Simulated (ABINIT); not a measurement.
# Quasiparticle gap of Mg2Si (Fm-3m) in ABINIT

How does a plane-wave GW calculation on Mg2Si (Fm-3m) run from the first input to the gap?

Method: LDA and many-body steps on it, plane waves, in ABINIT 10.8.3.

Most raw output is cut from this account.

## Step 1: The starting structure

It takes space group Fm-3m (No. 225, cubic). Conventional cell: a = 6.350 Å, b = 6.350 Å, c = 6.350 Å, α = 90.00°, β = 90.00°, γ = 90.00°. Nearest to Mg lie 4 Si at 2.75 Å. Nearest to Si lie 8 Mg at 2.75 Å. Farther neighbours are not listed.

The cell and positions come from the Crystallography Open Database and are kept as given unless a step says otherwise.

## Step 2: Ground state

This step: ABINIT 10.8.3; DFT, LDA, plane waves, norm-conserving pseudopotentials.

The ground-state density comes first.

Input file run.abi:

```
acell 3*1.0 Angstrom
rprim 
  -0.000000000000 3.175000000000 3.175000000000
  3.175000000000 -0.000000000000 3.175000000000
  3.175000000000 3.175000000000 -0.000000000000
ntypat 2
znucl 12 14
natom 3
typat 1 1 2
xred 
  0.250000000000 0.250000000000 0.250000000000
  0.750000000000 0.750000000000 0.750000000000
  0.000000000000 0.000000000000 0.000000000000
pp_dirpath "pseudos"
pseudos "Mg.upf, Si.upf"
ecut 38
ngkpt 6 6 6
nshiftk 1
shiftk 0 0 0
kptopt 1
chksymbreak 0
nband 17
occopt 1
tolvrs 1e-10
nstep 60
prtwf 0
indata_prefix "in"
outdata_prefix "out"
tmpdata_prefix "tmp"
```

Command:

```sh
> OMP_NUM_THREADS=1 mpirun -n 4 abinit run.abi > log
```

Run time: 9.1 s. Hardware: 4 MPI ranks of Arm Neoverse V2, shared host; peak memory 0.35 GiB.

This step gave:

```yaml
total_energy: -3342.6108 eV
gap: 0.1581 eV
k_of_the_valence_top: 0, 0, 0
k_of_the_conduction_bottom: 0.5, 0.5, 0
least_direct_gap: 1.714 eV
pressure: -2.889 GPa
```

The gap is indirect, with the least direct gap 1.56 eV higher.

The cutoff was set for levels, not for stress, so the pressure can be off by some GPa.

## Step 3: Bands along the symmetry lines

Levels along a band path, at the cheap level, show where the edges lie and whether the meshes to come will hold them.

Input file run.abi:

```
acell 3*1.0 Angstrom
rprim 
  -0.000000000000 3.175000000000 3.175000000000
  3.175000000000 -0.000000000000 3.175000000000
  3.175000000000 3.175000000000 -0.000000000000
ntypat 2
znucl 12 14
natom 3
typat 1 1 2
xred 
  0.250000000000 0.250000000000 0.250000000000
  0.750000000000 0.750000000000 0.750000000000
  0.000000000000 0.000000000000 0.000000000000
pp_dirpath "pseudos"
pseudos "Mg.upf, Si.upf"
ecut 38
iscf -2
irdden 1
kptopt 0
nkpt 50
kpt 
  0.00000000 0.00000000 0.00000000
  0.06250000 0.00000000 0.06250000
  0.12500000 0.00000000 0.12500000
  0.18750000 0.00000000 0.18750000
  0.25000000 0.00000000 0.25000000
  0.31250000 0.00000000 0.31250000
  0.37500000 0.00000000 0.37500000
  0.43750000 0.00000000 0.43750000
  0.50000000 0.00000000 0.50000000
  0.51562500 0.03125000 0.51562500
  0.53125000 0.06250000 0.53125000
  0.54687500 0.09375000 0.54687500
  0.56250000 0.12500000 0.56250000
  0.57812500 0.15625000 0.57812500
  0.59375000 0.18750000 0.59375000
  0.60937500 0.21875000 0.60937500
  0.62500000 0.25000000 0.62500000
  0.37500000 0.37500000 0.75000000
  0.32812500 0.32812500 0.65625000
  0.28125000 0.28125000 0.56250000
  0.23437500 0.23437500 0.46875000
  0.18750000 0.18750000 0.37500000
  0.14062500 0.14062500 0.28125000
  0.09375000 0.09375000 0.18750000
  0.04687500 0.04687500 0.09375000
  0.00000000 0.00000000 0.00000000
  0.06250000 0.06250000 0.06250000
  0.12500000 0.12500000 0.12500000
  0.18750000 0.18750000 0.18750000
  0.25000000 0.25000000 0.25000000
  0.31250000 0.31250000 0.31250000
  0.37500000 0.37500000 0.37500000
  0.43750000 0.43750000 0.43750000
  0.50000000 0.50000000 0.50000000
  0.50000000 0.46875000 0.53125000
  0.50000000 0.43750000 0.56250000
  0.50000000 0.40625000 0.59375000
  0.50000000 0.37500000 0.62500000
  0.50000000 0.34375000 0.65625000
  0.50000000 0.31250000 0.68750000
  0.50000000 0.28125000 0.71875000
  0.50000000 0.25000000 0.75000000
  0.50000000 0.21875000 0.71875000
  0.50000000 0.18750000 0.68750000
  0.50000000 0.15625000 0.65625000
  0.50000000 0.12500000 0.62500000
  0.50000000 0.09375000 0.59375000
  0.50000000 0.06250000 0.56250000
  0.50000000 0.03125000 0.53125000
  0.50000000 0.00000000 0.50000000
istwfk *1
nband 22
nbdbuf 5
tolwfr 1e-07
nstep 50
prtwf 0
prtvol 0
indata_prefix "in"
outdata_prefix "out"
tmpdata_prefix "tmp"
```

It took 14 s on 4 MPI ranks; peak memory 0.35 GiB; 54 s of CPU time.

Numbers from this step:

* gap: 0.1581 eV
* k of the valence top: 0, 0, 0
* k of the conduction bottom: 0.5, 0, 0.5
* least direct gap: 1.714 eV

The gap is 0.158 eV, as in the run before at this level.

The electronic bands at the labelled points (eV, zero at the top of the highest filled band):

```
    point  band 9  band 10  band 11  band 12  band 13  band 14  band 15  band 16
        Γ   -9.14     0.00     0.00     0.00     1.71     2.50     2.50     2.50
  halfway   -8.41    -2.46    -1.26    -1.26     1.12     1.74     4.73     4.73
        X   -7.14    -4.48    -1.96    -1.96     0.16     0.30     7.83     7.83
  halfway   -7.13    -4.37    -2.62    -1.87     0.32     1.19     6.99     7.18
        U   -7.16    -4.05    -3.47    -1.64     0.62     2.92     5.82     5.97
jump to K   -7.16    -4.05    -3.47    -1.64     0.62     2.92     5.82     5.97
  halfway   -8.34    -2.93    -1.99    -0.39     2.28     3.29     3.40     3.72
        Γ   -9.14     0.00     0.00     0.00     1.71     2.50     2.50     2.50
  halfway   -8.59    -2.82    -0.44    -0.44     1.53     2.97     2.97     4.72
        L   -7.70    -4.79    -0.71    -0.71     1.12     2.51     2.51     4.91
  halfway   -7.44    -4.41    -2.52    -1.48     2.11     2.31     4.45     5.00
        W   -7.09    -3.64    -3.64    -2.67     2.65     3.48     3.48     3.83
  halfway   -7.12    -4.26    -2.69    -2.38     1.13     1.41     5.80     5.93
        X   -7.14    -4.48    -1.96    -1.96     0.16     0.30     7.83     7.83
```

## Step 4: Empty states on the mesh, 4×4×4 mesh, 211 bands

The sums over transitions need many empty states on a uniform mesh; this step solves for them.

Input file run.abi:

```
acell 3*1.0 Angstrom
rprim 
  -0.000000000000 3.175000000000 3.175000000000
  3.175000000000 -0.000000000000 3.175000000000
  3.175000000000 3.175000000000 -0.000000000000
ntypat 2
znucl 12 14
natom 3
typat 1 1 2
xred 
  0.250000000000 0.250000000000 0.250000000000
  0.750000000000 0.750000000000 0.750000000000
  0.000000000000 0.000000000000 0.000000000000
pp_dirpath "pseudos"
pseudos "Mg.upf, Si.upf"
ecut 38
ngkpt 4 4 4
nshiftk 1
shiftk 0 0 0
kptopt 1
chksymbreak 0
irdden 1
istwfk *1
nband 211
prtvol 0
optdriver 6
gwr_task "HDIAGO"
paral_kgb 0
occopt 1
indata_prefix "in"
outdata_prefix "out"
tmpdata_prefix "tmp"
```

The job ended after 2.2 min (4 MPI ranks; peak memory 5.3 GiB; 8.7 min of CPU time).

Numbers from this step:

```
gap                                                           : 0.1581 eV
k of the valence top                                          : 0, 0, 0
k of the conduction bottom                                    : 0.5, 0.5, 0
least direct gap                                              : 1.713 eV
k points computed                                             : 8
lowest point of the top converged band, above the valence top : 108.6201 eV
```

On this mesh the gap is 0.158 eV.

## Step 5: Screening, 4×4×4 mesh, 203 bands, screening to 225.9 eV

The RPA dielectric matrix is built and inverted for each q.

This step: RPA screening on LDA, plane waves, norm-conserving pseudopotentials.

run.abi: that of step 4 with these lines changed.

```diff
@@ -21,10 +21,11 @@
 chksymbreak 0
-irdden 1
 istwfk *1
-nband 211
-prtvol 0
-optdriver 6
-gwr_task "HDIAGO"
-paral_kgb 0
 occopt 1
+irdwfk 1
+optdriver 3
+nband 203
+ecuteps 8.3
+inclvkb 2
+awtr 1
+symchi 1
 indata_prefix "in"
```

The job ended after 2.3 min (4 MPI ranks; peak memory 2 GiB).

Numbers from this step:

| Property | Result |
| --- | --- |
| ε∞ with local fields, on this mesh, along the program's q direction | 30.88 |
| the same without local fields | 35.11 |
| plasma frequency | 22.74 eV |
| plane waves in the screening matrix | 531 |

Local fields lower ε∞ by 12 %.

## Step 6: Self-energy, 4×4×4 mesh, 203 bands, screening to 225.9 eV

The self-energy is evaluated for the states that the input lists, and the levels follow from it, in one-shot runs by the linearised quasiparticle equation.

This step: G0W0 on LDA, plane waves, norm-conserving pseudopotentials.

run.abi: that of step 5 with these lines changed.

```diff
@@ -24,8 +24,19 @@
 irdwfk 1
-optdriver 3
+optdriver 4
 nband 203
+gwcalctyp 0
+ecutsigx 38
+symsigma 1
+nkptgw 3
+kptgw 
+  0.0000000000 0.0000000000 0.0000000000
+  0.5000000000 0.5000000000 0.0000000000
+  0.5000000000 0.0000000000 0.0000000000
+bdgw 
+  10 16
+  11 14
+  11 15
 ecuteps 8.3
-inclvkb 2
-awtr 1
-symchi 1
+irdscr 1
+ppmodel 1
 indata_prefix "in"
```

It took 1.7 min on 4 MPI ranks; peak memory 2.3 GiB; 6.7 min of CPU time.

Numbers from this step:

| Property | Result |
| --- | --- |
| G0W0 gap on the points computed | 0.7020 eV |
| starting gap on the mesh | 0.1581 eV |
| k of the valence top | 0, 0, 0 |
| k of the conduction bottom | 0.5, 0.5, 0 |
| Z at the valence top | 0.753 |
| Z at the conduction bottom | 0.776 |
| least direct G0W0 gap on the computed points | 2.265 eV |

The gap on the mesh goes from 0.16 eV to 0.70 eV, a correction of +0.54 eV.

Limits: finite bands, cutoff and mesh; coarse k mesh. v1 is the top filled band, c1 the lowest empty one. Levels before and after the correction, in eV, zero at the valence-band top of each column:

```
           conduction bottom  valence top
Kohn-Sham               0.16         0.00
     G0W0               0.70         0.00
```

```
                       level  energy (eV)
Kohn-Sham            Γ v3-v1        0.000
Kohn-Sham               Γ c1        1.713
Kohn-Sham            Γ c2-c4        2.504
Kohn-Sham  (0.5 0.5 0) v2-v1       -1.956
Kohn-Sham     (0.5 0.5 0) c1        0.158
Kohn-Sham     (0.5 0.5 0) c2        0.299
     G0W0            Γ v3-v1        0.000
     G0W0               Γ c1        2.265
     G0W0            Γ c2-c4        3.308
     G0W0  (0.5 0.5 0) v2-v1       -1.900
     G0W0     (0.5 0.5 0) c1        0.702
     G0W0     (0.5 0.5 0) c2        1.089
```

## Step 7: Where the time went

Times are wall times on 4 MPI ranks of Arm Neoverse V2, shared host, good to a factor of about two.

```
                          step     time  share  memory (GiB)
                  ground state    9.1 s    2 %          0.35
bands along the symmetry lines     14 s    3 %          0.35
      empty states on the mesh  2.2 min   33 %           5.3
                     screening  2.3 min   35 %             2
                   self-energy  1.7 min   26 %           2.3
```

## Step 8: Summary of results

| Item | Value |
| --- | --- |
| LDA gap | 0.16 eV, indirect |
| G0W0 gap on the mesh | 0.70 eV |
| GW settings | 4×4×4 mesh, 203 bands, screening to 225.9 eV, Godby-Needs plasmon pole |
| known limits | not at the basis limit; mesh may overstate the screening; coarse k mesh |

What this shows: G0W0 moves the gap on the mesh from 0.16 eV to 0.70 eV (+0.54 eV), with Z of 0.75 and 0.78 at the edges. Local fields lower the RPA ε∞ on this mesh from 35.11 to 30.88. Only 3 of the mesh's irreducible points were corrected, so a valley elsewhere could overtake. Bands and cutoff are finite, so the gap is not at the basis limit. The miss can reach some tenths of an eV and take either sign; the mesh is an error of its own. In the G0W0 run levels were corrected at 3 k points alone, so a gap called «on the mesh» is the least over those, and an edge elsewhere would be missed. The 4×4×4 mesh is coarse for this cell, which bears on the long-range parts of exchange and screening. The RPA ε∞ on this mesh reaches over 25; with a narrow direct gap a coarse mesh can overstate it, and the correction is then too small.

[Paths, hosts, dates, memory and timing lines, banners, echoed tables and standing remarks are left out of the program output.]

[Logs are printed without paths, hosts, clocks, repeated set-up lines and the standing remarks that a program may print on its own settings, such as how far it seeks lower states.]

[Runs of the session that timed out or met a known fault of the program may be left out.]

[Hosts, paths, dates, database ids (printed as entryN), source tags and the programs' standing remarks are cut or masked in the printed files.]

[G0W0 gaps are taken among the corrected bands and points alone; a level outside them can change the order at an edge.]

[Where the unnamed code stands beside ABINIT at settings called matched, ABINIT's density can come from a denser mesh and the files from another edition; pairs whose starting gaps differed by over 0.03 eV were left out, so agreement reads better than it is.]
